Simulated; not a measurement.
## From PBE to G0W0: WS2 (2H monolayer)

How far does one-shot GW move the PBE gap of WS2 (2H monolayer)?

Program: an electronic-structure code. Level of theory: PBE, then G0W0 on it, plane waves, PAW. Results are calculated unless marked as measured.

**Experimental background.**

- Gap 2.238 ± 0.003 eV: free-particle direct gap at K; magneto-absorption of Rydberg excitons; 4 K; monolayer (exfoliated monolayer encapsulated in hBN) (“Revealing exciton masses and dielectric properties of monolayer semiconductors with high magnetic fields”, 2019, pmc:6744484).

- Gap 2.27 eV: quasiparticle gap, capped by bilayer graphene, n=1 energy plus inferred exciton binding energy; reflectance contrast spectroscopy with empirical scaling; 70 K; monolayer (exfoliated monolayer covered with bilayer graphene) on fused silica (“Coulomb engineering of the bandgap and excitons in two-dimensional materials”, 2017, pmc:5418602).

- Gap 2.4 eV: quasiparticle gap, n=1 energy plus inferred exciton binding energy; reflectance contrast spectroscopy with empirical scaling; 70 K; monolayer (exfoliated uncapped monolayer on fused silica) on fused silica (“Coulomb engineering of the bandgap and excitons in two-dimensional materials”, 2017, pmc:5418602).

- Gap 2.14 eV: transport (quasiparticle) gap of monolayer from electron and hole threshold voltage difference; ionic liquid gated FET transport; 240 K; monolayer (exfoliated monolayer on SiO2/Si covered by DEME-TFSI ionic liquid) (“Mono- and Bilayer WS2 Light-Emitting Transistors”, 2014, arxiv:1403.7551).

- Gap 1.93 eV: optical gap, neutral exciton photoluminescence peak; photoluminescence, Lorentzian fit; 300 K; monolayer (CVD islands on graphene/SiC, ambient conditions) on single-layer and bilayer graphene on 6H-SiC(0001) (“Nanoscale mapping of quasiparticle band alignment”, 2019, pmc:6650412).

This is a selection; 30 further reports are not listed.

Most raw output is cut from this account.

### Step 1. Starting point

The cell holds 3 atoms: 1 W and 2 S. Cell: a = 3.185 Å, b = 3.185 Å, c = 33.500 Å, α = 90.0°, β = 90.0°, γ = 120.0°. Vacuum lies along c.

As a file:

```cif
data_structure
_symmetry_space_group_name_H-M 'P 1'
_symmetry_Int_Tables_number 1
_cell_length_a 3.1850
_cell_length_b 3.1850
_cell_length_c 33.5000
_cell_angle_alpha 90.000
_cell_angle_beta 90.000
_cell_angle_gamma 120.000
_cell_volume 294.30
loop_
_atom_site_label
_atom_site_type_symbol
_atom_site_fract_x
_atom_site_fract_y
_atom_site_fract_z
_atom_site_occupancy
W1 W 0.33333 0.66667 0.50000 1
S2 S 0.66667 0.33333 0.54687 1
S3 S 0.66667 0.33333 0.45313 1
```

The start is a generated structure, not a measured one. At the settings of the band run the largest force is still 0.10 eV/Å. Spin-orbit coupling is left out unless a step names it. The default PAW set here is soft_2. Its files were made with PBE. The Coulomb interaction is cut off across the vacuum.

### Step 2. Relaxing the structure

Gaps follow bond lengths, so the structure is brought to rest first.

This step: DFT, PBE with D3(BJ) dispersion, plane waves, PAW.

input.yaml reads:

```yaml
crystal:
  lattice:
    - [3.185, 0.0, 0.0]
    - [-1.5925, 2.7582909111, 0.0]
    - [0.0, 0.0, 33.5]
  atoms:
    - { symbol: W, position: [0.3333333333, 0.6666666667, 0.5] }
    - { symbol: S, position: [0.6666666667, 0.3333333333, 0.5468656717] }
    - { symbol: S, position: [0.6666666667, 0.3333333333, 0.4531343283] }
  periodic: [true, true, false]
kpoints:
  mp_grid: { grid: [9, 9, 1] }
hamiltonian:
  xc: pbe
  dispersion: d3bj
scf:
  occupations: { method: fermi_dirac, width: 0.02 }
relax:
  f_tol: 0.01
  max_steps: 100
  cell: {}
```

Command:

```bash
> dft run input.yaml --threads 3 --pin off --max-ram 64512MiB --backend cuda --events-out ev --progress --plain --runs-dir out --devices 1 --max-vram 24GiB  # rebuilt from the run's record
```

Run time: 6.5 s. Hardware: 1 × NVIDIA H100 80GB HBM3 (shared by 3 runs) with 3 threads of AMD EPYC 7R13 (Zen 3), shared host; peak memory 1 GiB.

The steps of the relaxation:

| step | energy less that of the first step (eV) | largest force component (eV/Å) | volume (Å³) |
| --- | --- | --- | --- |
| 1 | 0.0000 | 0.0587 | 294.30 |
| 2 | -0.0054 | 0.0848 | 287.76 |
| 3 | -0.0066 | 0.0404 | 289.60 |
| 4 | -0.0067 | 0.0004 | 289.59 |
| 5* | -0.0065 | 0.0004 | 289.59 |

Relaxation steps marked * repeat the geometry before them on a plane-wave basis chosen anew for their cell, so energy and pressure can jump there.

Forces are held to the 12 operations that the run works with; a distortion that breaks them can't arise in this run.

| cell as run | before | after | change |
| --- | --- | --- | --- |
| a (Å) | 3.185 | 3.159 | -0.8 % |
| b (Å) | 3.185 | 3.159 | -0.8 % |

The relaxed structure:

```cif
data_structure
_symmetry_space_group_name_H-M 'P 1'
_symmetry_Int_Tables_number 1
_cell_length_a 3.1594
_cell_length_b 3.1594
_cell_length_c 33.5000
_cell_angle_alpha 90.000
_cell_angle_beta 90.000
_cell_angle_gamma 120.000
_cell_volume 289.59
loop_
_atom_site_label
_atom_site_type_symbol
_atom_site_fract_x
_atom_site_fract_y
_atom_site_fract_z
_atom_site_occupancy
W1 W 0.33333 0.66667 0.50000 1
S2 S 0.66667 0.33333 0.54705 1
S3 S 0.66667 0.33333 0.45295 1
```

### Step 3. The PBE band structure

Levels along a band path, at the cheap level, show where the edges lie and whether the meshes to come will hold them.

This step: DFT, PBE, plane waves, PAW.

The cell differs from the one that the last finished run ended in (c 33.500 → 29.500 Å).

input.yaml reads:

```yaml
crystal:
  lattice:
    - [3.1593966215, 0.0, 0.0]
    - [-1.5796983107, 2.7361177348, 0.0]
    - [0.0, 0.0, 29.5]
  atoms:
    - { symbol: W, position: [0.3333333333, 0.6666666667, 0.5] }
    - { symbol: S, position: [0.6666666667, 0.3333333333, 0.5534272555] }
    - { symbol: S, position: [0.6666666667, 0.3333333333, 0.4465727445] }
  periodic: [true, true, false]
kpoints:
  mp_grid: { grid: [9, 9, 1] }
  band_path:
    path:
      - [0, 0, 0]
      - [0.5, 0, 0]
      - [0.3333333333333, 0.3333333333333, 0]
      - [0, 0, 0]
    npoints: 6
hamiltonian:
  xc: pbe
scf:
  occupations: { method: fermi_dirac, width: 0.02 }
  n_extra_bands: 5
output:
  eigenvalues: true
  forces: true
  stress: true
  write_density: true
  write_potential: true
  elf: true
  volumetric_format: npy
```

Run time: 2.5 s. Hardware: 1 × NVIDIA H100 80GB HBM3 (shared by 3 runs) with 3 threads; peak memory 1 GiB; 3.2 s of CPU time.

This step gave:

| Quantity | Value |
| --- | --- |
| filled bands | 13 |
| gap | 1.920 eV |
| valence top at | K |
| conduction bottom at | K |
| least direct gap | 1.920 eV |
| cell height | 29.5 Å |
| thickness between outer atoms | 3.152 Å |
| ionisation potential (top face) | 5.686 eV |
| electron affinity (top face) | 3.766 eV |

The gap is direct, at (0.333, 0.333, 0.000).

Electronic bands along the path, in eV, zero at the top of the highest nominally filled band:

| point | band 10 | band 11 | band 12 | band 13 | band 14 | band 15 | band 16 | band 17 |
| --- | --- | --- | --- | --- | --- | --- | --- | --- |
| Γ | -2.19 | -1.57 | -1.57 | -0.13 | 2.94 | 2.94 | 3.07 | 3.07 |
| halfway | -2.66 | -1.95 | -1.69 | -0.91 | 2.28 | 2.58 | 3.20 | 4.15 |
| M | -3.40 | -2.19 | -1.21 | -0.95 | 2.95 | 3.37 | 4.05 | 4.75 |
| halfway | -3.46 | -2.79 | -2.20 | -0.43 | 2.62 | 3.64 | 3.81 | 4.83 |
| K | -3.90 | -3.29 | -2.43 | 0.00 | 1.92 | 3.29 | 4.07 | 5.64 |
| halfway | -3.47 | -2.25 | -1.38 | -0.88 | 2.00 | 2.83 | 3.02 | 4.59 |
| Γ | -2.19 | -1.57 | -1.57 | -0.13 | 2.94 | 2.94 | 3.07 | 3.07 |

Valence density in the ca plane at fractional y = 0.333, with atoms of S within 0.2 Å of it. It is the smooth field of the valence electrons, not physical close to the nuclei.

Ten even steps from '0' (0.0 e/Å³) to '9' (1.2 e/Å³), each cell a mean:
```
00000000000000000136775323467742000000000000
00000000000000000279797322598894100000000000
00000000000000000387277322683495100000000000
00000000000000000269897322588884100000000000
00000000000000000135664333456641000000000000
00000000000000000011223465322210000000000000
00000000000000000001112586321100000000000000
00000000000000000012333454333210000000000000
```
Columns run along c (16.0 Å, from fractional 0.20 to 0.74 of the cell), rows up along a (3.2 Å). Atoms in or near the plane, at fractional coordinates: S at (0.55, 0.67), S at (0.45, 0.67).

Electrostatic potential energy in the ca plane at fractional y = 0.333, with atoms of S within 0.2 Å of it. With pseudopotentials it is smooth inside the atoms' cores, unlike the true potential.

Ten even steps from '0' (-41 eV) to '9' (0 eV), each cell a mean:
```
99999999999999999974357777763368999999999999
99999999999999999840004888610017999999999999
99999999999999999820103788501106999999999999
99999999999999999840005788620027999999999999
99999999999999999985457777764479999999999999
99999999999999999998887545788899999999999999
99999999999999999999987534689999999999999999
99999999999999999998887655788899999999999999
```
Columns run along c (16.0 Å, from fractional 0.20 to 0.74 of the cell; values clipped at the 3rd and 97th percentile), rows up along a (3.2 Å). Atoms in or near the plane, at fractional coordinates: S at (0.55, 0.67), S at (0.45, 0.67).

### Step 4. G0W0 on the 9×9×1 mesh

G0W0 replaces the xc potential by the self-energy, built once from these orbitals. Only a window of levels is corrected, while the sums run over the empty bands that the input names.

This step: G0W0 on PBE, plane waves, PAW.

input.yaml, the sections that differ from step 3:

```yaml
kpoints:
  mp_grid: { grid: [9, 9, 1] }
scf:
  occupations: { method: fixed }
  convergence: { dr2_threshold: 1.0e-10 }
gw:
  n_empty_bands: 414
  ecut_chi: 80.0
  qp_bands: [v2, c2]
  qp_kpoints: band_edges
  screening: { model: contour_deformation }
# crystal, hamiltonian: as in step 3
# output: removed
```

Run time: 26 s. Hardware: 1 × NVIDIA H100 80GB HBM3 (shared by 3 runs) with 3 threads; peak memory 2 GiB; 49 s of CPU time.

This step gave:

```yaml
bands_summed: 427
plane_waves_in_the_screening_matrix: 391
q_points_in_the_mesh: 81
g0w0_gap_on_the_mesh: 2.745 eV
k_of_the_valence_top: 0.3333, 0.3333, 0
k_of_the_conduction_bottom: 0.3333, 0.3333, 0
starting_gap_on_the_mesh: 1.920 eV
z_at_the_valence_top: 0.7435
z_at_the_conduction_bottom: 0.7438
least_direct_g0w0_gap_on_the_computed_points: 2.745 eV
```

The gap on the mesh goes from 1.92 eV to 2.74 eV, a correction of +0.82 eV. Between the two edge states, bare exchange in place of the xc potential would open the gap by 4.74 eV, and correlation takes back 3.92 eV.

Limits: finite bands, cutoff and mesh; coarse mesh for a sheet; no spin-orbit coupling. v1 is the top filled band, c1 the lowest empty one. Levels before and after the correction, in eV, zero at the valence-band top of each column:

|  | conduction bottom | valence top |
| --- | --- | --- |
| Kohn-Sham | 1.92 | 0.00 |
| G0W0 | 2.74 | 0.00 |

|  | level | occupation | energy (eV) |
| --- | --- | --- | --- |
| Kohn-Sham | (0.333 0.333 0) v2 | 2 | -2.429 |
| Kohn-Sham | (0.333 0.333 0) v1 | 2 | 0.000 |
| Kohn-Sham | (0.333 0.333 0) c1 | 0 | 1.920 |
| Kohn-Sham | (0.333 0.333 0) c2 | 0 | 3.292 |
| G0W0 | (0.333 0.333 0) v2 | 2 | -2.657 |
| G0W0 | (0.333 0.333 0) v1 | 2 | 0.000 |
| G0W0 | (0.333 0.333 0) c1 | 0 | 2.745 |
| G0W0 | (0.333 0.333 0) c2 | 0 | 4.182 |

How the two edges are built up, in eV (the quasiparticle level is the starting level plus Σx plus Σc less Vxc):

| run | edge | start | Σx | Σc | Vxc | Z | QP |
| --- | --- | --- | --- | --- | --- | --- | --- |
| G0W0 | valence top | -5.69 | -18.83 | 0.44 | -18.16 | 0.74 | -5.92 |
| G0W0 | conduction bottom | -3.77 | -15.85 | -3.48 | -19.92 | 0.74 | -3.17 |

### Step 5. Spin-orbit coupling

The many-body steps leave out spin-orbit coupling, so its effect is taken from a two-component run, with twice the bands.

This step: DFT, PBE with spin-orbit coupling, plane waves, PAW.

input.yaml, the sections that differ from step 4:

```yaml
kpoints:
  mp_grid: { grid: [9, 9, 1] }
  band_path:
    path: [[0.0, 0.0, 0.0], [0.5, 0.0, 0.0], [0.3333333333, 0.3333333333, 0.0]]
    npoints: 1
scf:
  occupations: { method: fixed }
  n_extra_bands: 10
magnetization:
  noncollinear: true
  spin_orbit: true
output:
  eigenvalues: true
  forces: true
  stress: true
# crystal, hamiltonian: as in step 4
# gw: removed
```

Wall time 3.2 s (1 × NVIDIA H100 80GB HBM3 (shared by 3 runs) with 3 threads); peak memory 1.1 GiB.

This step gave:

```
gap                             : 1.661 eV
valence top at                  : K
conduction bottom at            : K
least direct gap                : 1.661 eV
cell height                     : 29.5 Å
thickness between outer atoms   : 3.152 Å
ionisation potential (top face) : 5.467 eV
electron affinity (top face)    : 3.806 eV
```

The gap stands −0.26 eV against PBE.

With spin-orbit coupling the PBE gap goes from 1.920 eV to 1.661 eV, a change of −0.259 eV, read at the same corners and edge points and on the mesh. Added to the G0W0 gap, 2.745 eV, it gives 2.486 eV.

### Step 6. Outcome

```json
{"PBE gap": "1.92 eV, direct", "G0W0 gap on the mesh": "2.74 eV, from k = (0.333, 0.333, 0.000) to k = (0.333, 0.333, 0.000)", "with the spin-orbit change": "2.49 eV", "GW settings": "9×9×1 mesh, 414 empty bands, screening to 80 eV", "known limits": "not at the basis limit; coarse mesh for a sheet"}
```

**Reading.** The correction moves the gap on the mesh from 1.92 eV to 2.74 eV (+0.82 eV): the valence edge shifts by −0.23 eV and the conduction edge by +0.60 eV on the run's own scale; in a sheet such absolute shifts are far from their band limit. Z is 0.74 and 0.74 at the edges, as usual for well-defined quasiparticles. The GW step took 26 s, about 11 times the 2.5 s of the PBE step. Bands and cutoff are finite, so the gap is not at the basis limit. The miss can reach some tenths of an eV and take either sign; the mesh is an error of its own. Against experiment, by G0W0@PBE with the spin-orbit change: the direct gap of 2.49 eV lies +0.25 eV from the measured 2.238 ± 0.003 eV (electronic, 4 K, encapsulated, 2019); the gap of 2.49 eV lies +0.22 eV from the measured 2.27 eV (electronic, 70 K, on fused silica, 2017); the gap of 2.49 eV lies +0.09 eV from the measured 2.4 eV (electronic, 70 K, on fused silica, 2017); the gap of 2.49 eV lies +0.35 eV from the measured 2.14 eV (transport, 240 K, 2014); the direct gap of 2.49 eV lies +0.56 eV from the measured 1.93 eV (exciton, 300 K, on single-layer and bilayer graphene on 6H-SiC(0001), 2019). An exciton line or allowed optical edge lies below the quasiparticle gap by the binding energy; a forbidden edge can push the onset above it. The computed sheet is free-standing; a substrate or cover screens it further and lowers both gap and binding, while the exciton line moves little. The calculation has static nuclei and no excitons; a measured gap holds zero-point and thermal motion, which mostly lowers it. The mesh in the plane is coarse for a sheet; gap and any exciton binding can still move on denser ones.

[Paths, hosts, dates, memory and timing lines, banners, echoed tables and standing remarks are left out of the program output.]

[Logs are printed without paths, hosts, clocks, repeated set-up lines and the standing remarks that a program may print on its own settings, such as how far it seeks lower states.]

[Runs of the session that timed out or met a known fault of the program may be left out.]

[Cells called generated may have been cut or substituted from an entry of the Crystallography Open Database or the Materials Project.]

[Hosts, paths, dates, database ids (printed as entryN), source tags and the programs' standing remarks are cut or masked in the printed files.]
